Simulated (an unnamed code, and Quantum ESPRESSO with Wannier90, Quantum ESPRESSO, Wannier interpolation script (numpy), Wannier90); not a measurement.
## Zr in the unnamed code and in Quantum ESPRESSO with Wannier90

The same cell of Zr goes through two programs. Which numbers are robust?

Method: PBE, plane waves, spinors with spin–orbit coupling; Wannier interpolation, in the unnamed code, and Quantum ESPRESSO with Wannier90.

This is a report of a sequence of runs, with most program output left out.

## (1) The starting structure

The structure is hexagonal, space group P6_3/mmc (No. 194). Conventional cell: a = 3.232 Å, b = 3.232 Å, c = 5.147 Å, α = 90.00°, β = 90.00°, γ = 120.00°. Zr has 12 Zr at 3.18 to 3.23 Å nearest.

The cell is taken from the Crystallography Open Database. 

## (2) The state with spin–orbit coupling, the unnamed code

Without spin–orbit coupling the spin Hall conductivity of a non-magnetic crystal vanishes, so the run uses two-component states. It also sets the energy scale for the windows of the Wannier step. A path through the zone is solved too, as a test for the model.

Contents of input.yaml:

```yaml
crystal:
  lattice:
    - [3.232, 0.0, 0.0]
    - [-1.616, 2.798994105, 0.0]
    - [0.0, 0.0, 5.147]
  atoms:
    - { symbol: Zr, position: [0.3333333333, 0.6666666667, 0.25] }
    - { symbol: Zr, position: [0.6666666667, 0.3333333333, 0.75] }
kpoints:
  mp_grid: { grid: [8, 8, 4] }
  band_path:
    path:
      - [0.0, 0.0, 0.0]
      - [0.5, 0.0, 0.0]
      - [0.3333333333, 0.3333333333, 0.0]
      - [0.0, 0.0, 0.0]
      - [0.0, 0.0, 0.5]
      - [0.5, 0.0, 0.5]
    npoints: 15
scf:
  occupations: { method: fermi_dirac, width: 0.05 }
  n_extra_bands: 30
  max_iter: 120
hamiltonian:
  xc: pbe
magnetization:
  noncollinear: true
  spin_orbit: true
output:
  write_bands: true
  eigenvalues: true
checkpoint:
  write: ck
```

Started as:

```console
$ dft run input.yaml --threads 2 --pin off --max-ram 6144MiB --backend cpu --events-out ev --progress --plain --runs-dir out
```

The job ended after 23 s (2 threads of Intel Xeon at 2.70GHz, shared host; peak memory 0.5 GiB; 35 s of CPU time).

This step gave:

- Fermi energy: 14.04 eV

The run, held to time reversal, converged; its Fermi energy lies at 14.04 eV on this program's zero.

## (3) Overlaps and projections

The dense sums are done on a tight-binding model made from this coarse mesh. The frozen window covers the Fermi energy, where the model has to be best; the outer window reaches high to give the trial orbitals states to project on.

Trial orbitals: Zr 5s, Zr 5p and Zr 4d (36 spinor functions). The windows are counted from the Fermi energy of the run before: outer to 30.5 eV above it, frozen to 3.0 eV.

input.yaml, the sections that differ from step 2:

```yaml
kpoints:
  mp_grid: { grid: [8, 8, 4] }
checkpoint:
  read: ck
output:
  wannier:
    kmesh: [5, 5, 3]
    projections:
      - { species: Zr, l: s, shell: 5 }
      - { species: Zr, l: p, shell: 5 }
      - { species: Zr, l: d, shell: 4 }
    seedname: w
    disentanglement:
      window: [8.21, 44.56]
      frozen_window: [8.21, 17.04]
      conv_tol: 1.0e-07
      mix: 0.5
    minimise: true
    conv_tol: 1.0e-05
    max_iter: 1500
    write_tb: true
# crystal, scf, hamiltonian, magnetization: as in step 2
```

Run time: 77 s. Hardware: 2 threads; peak memory 0.89 GiB; 2.4 min of CPU time.

This step gave:

```yaml
gauge_invariant_spread: 42.65 Å²
total_spread: 50.82 Å²
line_searches_of_the_spread: 37
subspace_iterations: 103
mean_miss_of_frozen_states_between_mesh_points: 0.006263 eV
```

## (4) Interpolation on dense meshes

Now the model is summed over the zone. Several meshes show the convergence; the finer ones use the symmetry of the state to skip equivalent points.

A script picks the subspace from the projections, lowers the spread by a short descent, and takes spin and orbital operators from the orthonormalised projections. Pairs of states closer than 0.02 eV are damped in the spin and orbital sums (the key broadening serves the optics alone). Meshes are rounded to multiples of the Wannier mesh, and the results are averaged over the point group, which imposes its zeros and equalities. The tops of the windows are set anew from the energies on the Wannier mesh. 

Contents of berry.in:

```
seed = w
model = projections
fermi_energy = 14.04399
temperature = 100
threads = 2
electrons = 8
meshes = 25 25 15  60 60 36  85 85 51
reduce_mesh = true
outer_window = 8.21 44.17
frozen_window = 8.21 17.04
subspace_iterations = 15
spread_steps = 150
start = atomic
broadening = 0.1
bands_file = bands.tsv
path = 0 0 0  0.5 -0 0  0.33333333 0.33333333 0  0 0 0  0 0 0.5  0.5 -0 0.5
check_window = 1.5
```

Started as:

```console
$ python berry.py berry.in
```

Elapsed: 3.3 min, on 2 threads; peak memory 0.45 GiB; 5.6 min of CPU time.

The model follows the run's bands within 1.5 eV of the Fermi energy to 20 meV r.m.s. and 154 meV at worst, inside the 50 and 400 meV that were set as limits.

On the meshes from coarse to fine the spin Hall component z:xy at 100 K reads -284, -370 and -370 (hbar/e) S/cm. The last step changes it by under 1 %.

T = 100 K, mesh [85, 85, 51]. The spin Hall conductivity by shift of the Fermi energy, zero at the neutral filling; values in (hbar/e) S/cm:

```tsv
shift of the Fermi energy (eV)	z:xy	x:yz	y:zx
-1.50	346	311	330
-1.40	248	178	188
-1.35	387	192	199
-1.25	401	247	253
-1.20	224	445	450
-1.10	296	208	212
-1.00	181	87.8	88.1
-0.95	173	70.3	67.7
-0.85	201	45.7	38.2
-0.75	207	48.7	13.3
-0.70	203	24.9	4.2
-0.60	18.8	15.9	2.9
-0.55	-20.8	15.7	12.9
-0.45	-32.3	27.3	32.6
-0.35	-29.1	189	183
-0.30	-38.3	77.5	57.4
-0.20	-68.7	38.5	6.2
-0.10	-220	53.5	-12.3
-0.05	-350	26.6	-15.5
0.00	-370	13.4	-23.4
0.05	-286	-34.8	-24
0.10	-158	-73.2	-18.6
0.20	336	-130	-2.3
0.30	94.9	-151	-73
0.35	29.9	-160	-113
0.45	-47.2	-210	-189
0.55	-164	-193	-194
0.60	-306	-227	-255
0.70	-522	-458	-507
0.75	-564	-542	-592
0.85	-555	-655	-696
0.95	-299	-551	-562
1.00	-240	-386	-393
1.10	-284	-472	-491
1.20	-330	-295	-280
1.25	-260	-368	-359
1.35	-213	-238	-340
1.40	-291	-200	-312
1.50	-356	-268	-336
```

## (5) SCF on spinors, Quantum ESPRESSO

The second program starts from the same cell.

Contents of scf.in:

```
&control
  calculation = 'scf', prefix = 'w', outdir = './tmp', pseudo_dir = './pseudo'
/
&system
  ibrav = 0, nat = 2, ntyp = 1
  ecutwfc = 56
  occupations = 'smearing', smearing = 'fd', degauss = 0.003675
  nbnd = 55
  noncolin = .true., lspinorb = .true.
/
&electrons
  conv_thr = 1e-09, mixing_beta = 0.4, mixing_mode = 'plain', electron_maxstep = 100
/
CELL_PARAMETERS angstrom
 3.23200000 0.00000000 0.00000000
 -1.61600000 2.79899410 0.00000000
 0.00000000 0.00000000 5.14700000
ATOMIC_SPECIES
 Zr 1.0 Zr.upf
ATOMIC_POSITIONS crystal
 Zr 0.33333333 0.66666667 0.25000000
 Zr 0.66666667 0.33333333 0.75000000
K_POINTS automatic
 8 8 4 0 0 0
```

Started as:

```console
$ OMP_NUM_THREADS=1 mpirun -n 2 pw.x -nk 2 -in scf.in > scf.out
```

This step gave:

```yaml
fermi_energy: 14.16 eV
```

The run, held to time reversal, converged; its Fermi energy lies at 14.16 eV on this program's zero.

## (6) States on the Wannier mesh

This interface needs every point of a uniform mesh, without symmetry, and many empty states for the outer window.

Contents of nscf.in:

```
&control
  calculation = 'nscf', prefix = 'w', outdir = './tmp', pseudo_dir = './pseudo', verbosity = 'low'
/
&system
  ibrav = 0, nat = 2, ntyp = 1
  ecutwfc = 56
  occupations = 'smearing', smearing = 'fd', degauss = 0.003675
  nbnd = 90
  noncolin = .true., lspinorb = .true.
  nosym = .true., noinv = .true.
/
&electrons
  conv_thr = 1e-09, mixing_beta = 0.4, mixing_mode = 'plain', electron_maxstep = 100, diago_full_acc = .true.
/
CELL_PARAMETERS angstrom
 3.23200000 0.00000000 0.00000000
 -1.61600000 2.79899410 0.00000000
 0.00000000 0.00000000 5.14700000
ATOMIC_SPECIES
 Zr 1.0 Zr.upf
ATOMIC_POSITIONS crystal
 Zr 0.33333333 0.66666667 0.25000000
 Zr 0.66666667 0.33333333 0.75000000
K_POINTS crystal
75
 0.0000000000 0.0000000000 0.0000000000 0.01333333
 0.0000000000 0.0000000000 0.3333333333 0.01333333
 0.0000000000 0.0000000000 0.6666666667 0.01333333
 ... (the rest of the uniform mesh)
```

Started as:

```console
$ OMP_NUM_THREADS=1 mpirun -n 2 pw.x -nk 2 -in nscf.in > nscf.out
```

## (7) Overlaps, projections and spin matrices

Overlaps between neighbouring points give spreads and the position operator; the spin matrices serve the spin current.

Contents of pw2wan.in:

```
&inputpp
  outdir = './tmp', prefix = 'w', seedname = 'w'
  write_mmn = .true., write_amn = .true., write_spn = .true., spn_formatted = .true.
/
```

Started as:

```console
$ OMP_NUM_THREADS=1 mpirun -n 2 pw2wannier90.x -in pw2wan.in > pw2wannier90.out
```

## (8) Wannier90

The subspace is chosen for smoothness across the zone with the frozen states kept; with no localisation steps the functions are the projections of the trial orbitals on that subspace.

Contents of w.win:

```
num_wann = 36
num_bands = 74
exclude_bands = 1-16
dis_win_max = 47.29
dis_froz_max = 17.16
dis_num_iter = 100
dis_conv_tol = 1e-7
dis_mix_ratio = 0.8
num_iter = 0
conv_tol = 1e-6
conv_window = 4
num_print_cycles = 50
guiding_centres = true
spinors = true
spn_formatted = true
write_u_matrices = true
begin projections
f=0.333333,0.666667,0.250000:s;p;d
f=0.666667,0.333333,0.750000:s;p;d
end projections
begin unit_cell_cart
ang
 3.23200000 0.00000000 0.00000000
 -1.61600000 2.79899410 0.00000000
 0.00000000 0.00000000 5.14700000
end unit_cell_cart
begin atoms_frac
Zr 0.33333333 0.66666667 0.25000000
Zr 0.66666667 0.33333333 0.75000000
end atoms_frac
mp_grid = 5 5 3
begin kpoints
 0.0000000000 0.0000000000 0.0000000000
 0.0000000000 0.0000000000 0.3333333333
 0.0000000000 0.0000000000 0.6666666667
 ... (the rest of the uniform mesh)
end kpoints
```

Started as:

```console
$ OMP_NUM_THREADS=1 mpirun -n 2 wannier90.x w > wannier90.out
```

Wannier90's subspace iteration was stopped at its cap, which is common practice; the check of the interpolation is the first test of the model.

Read from the output:

```
gauge-invariant spread : 41.68 Å²
diagonal spread        : 0.04437 Å²
off-diagonal spread    : 27.91 Å²
total spread           : 69.63 Å²
```

Interpolated by postw90 (geninterp) along a path through the zone, the model misses the run's bands near the Fermi energy by 26 meV r.m.s. (98 meV at most).

## (9) Interpolation on dense meshes

The same sums are made on Wannier90's model.

A script takes Wannier90's subspace and gauge as they are, with no iterations of its own, and reads the exact spin matrices. Pairs of states closer than 0.02 eV are damped in the spin and orbital sums (the key broadening serves the optics alone). Meshes are rounded to multiples of the Wannier mesh, and the results are averaged over the point group, which imposes its zeros and equalities. The key l_leaves_out drops the listed p shells from the orbital operator. 

Contents of berry.in:

```
seed = w
model = wannier90
reduce_mesh = true
fermi_energy = 14.16355
temperature = 100
threads = 2
electrons = 8
meshes = 25 25 15  60 60 36  85 85 51
outer_window = 8.28 47.29
frozen_window = 8.28 17.16
l_leaves_out = 2 5  # p shells of the metals
broadening = 0.05
```

Started as:

```console
$ python berry.py berry.in
```

Run time: 2.4 min. Hardware: 2 threads; peak memory 0.42 GiB.

The model follows the run's bands within 1.5 eV of the Fermi energy to 26 meV r.m.s. and 98 meV at worst, inside the 50 and 400 meV that were set as limits.

On the meshes from coarse to fine the spin Hall component z:xy at 100 K reads -283, -267 and -271 (hbar/e) S/cm. The last step changes it by about 1 %, so at the Fermi energy the sum has settled for this model.

## (10) Side by side

Potentials: PAW in the unnamed code, norm-conserving in Quantum ESPRESSO. Cutoffs 420 and 761.9 eV, self-consistent meshes 8×8×4 and 8×8×4, smearing 0.05 and 0.05 eV.

```tsv
quantity	unnamed code	Quantum ESPRESSO
spin Hall conductivity ((hbar/e) S/cm)	-370	-271
miss along the path near the Fermi energy, r.m.s. (eV)	0.01991	0.0265
```

The runs together, line y:zx. Spin Hall conductivity, y:zx against shift of the Fermi energy, zero at the neutral filling; values in (hbar/e) S/cm:

```tsv
shift of the Fermi energy (eV)	unnamed code	Quantum ESPRESSO
-1.50	330	283
-1.40	188	190
-1.30	184	185
-1.20	450	333
-1.10	212	331
-1.00	88.1	98.9
-0.90	52.3	55.2
-0.80	27.7	32.6
-0.65	4.5	12.4
-0.55	12.9	8.7
-0.45	32.6	17.9
-0.35	183	222
-0.25	23	39.9
-0.15	-4.8	10.3
-0.05	-15.5	2.6
0.00	-23.4	1.2
0.05	-24	-3.6
0.15	2	52.6
0.25	-43.5	-24.5
0.35	-113	-104
0.45	-189	-170
0.55	-194	-213
0.65	-382	-394
0.80	-667	-630
0.90	-712	-722
1.00	-393	-357
1.10	-491	-560
1.20	-280	-357
1.30	-404	-373
1.40	-312	-305
1.50	-336	-336
```

## (11) A check by hand

The volume an atom is 23.28 Å³, and its cube root, d = 2.86 Å, serves as a length scale. One conductance quantum over that length gives (e²/h)/d = 3.874×10⁻⁵ S / 2.86×10⁻⁸ cm = 1355 S/cm. The computed -271 (ħ/e) × S/cm is -0.20 of that. For a sample with a resistivity of 50 μΩ cm (σ = 2×10⁴ S/cm, a value assumed for the example) the spin Hall angle, θ = (2e/ħ) σ_s/σ, would be 2 × -271/20000 = -2.7 %; authors who leave out the factor 2 quote half of that.

## (12) Outcome

| Quantity | Value |
| --- | --- |
| spin Hall conductivity, the unnamed code | -370 (hbar/e) S/cm |
| spin Hall conductivity, Quantum ESPRESSO | -271 (hbar/e) S/cm |

**Reading.** The spin Hall conductivities, -370 and -271, differ by 27 % of the larger, more than the last mesh step of either sum. The cause can lie in the models or in the self-consistent states themselves; these runs don't tell which. Along the transition series the intrinsic spin Hall conductivity tends to be negative up to about seven s and d electrons an atom and positive beyond, following the sign of L·S. This crystal has 4, and its sign follows the trend. Over the scan the two curves (y:zx) lie furthest apart at a shift of -1.15 eV (432 against 575), which is 20 % of the larger curve's peak. Both models are summed by one script on like meshes, so this tests the states and the Wannier functions, not the sum. The spin operators differ too: projected for the unnamed code, exact for Quantum ESPRESSO. postw90, at 0 K, on coarse meshes and at the typed Fermi energy, gives a spin Hall component z:xy of -136 on 15×15×9; sums at 0 K on such meshes scatter, so these are rough checks. Only the intrinsic part is computed; wherever there are carriers, scattering adds side-jump and skew parts of either sign.

[Logs and program files are shortened in this print: banners, set-up blocks, solver, clock and traceback lines can be left out without a mark of their own.]

[Logs are printed without paths, hosts, clocks, repeated set-up lines and the standing remarks that a program may print on its own settings, such as how far it seeks lower states.]

[Hosts, paths, dates, database ids (printed as entryN), source tags and the programs' standing remarks are cut or masked in the printed files.]

[Where a cell is said to come from a database of computed structures, the database is the Materials Project.]

[Lattice constants of own cells that a recipe calls measured were typed without a cited source.]

[This study's Quantum ESPRESSO runs used version 7.5.]
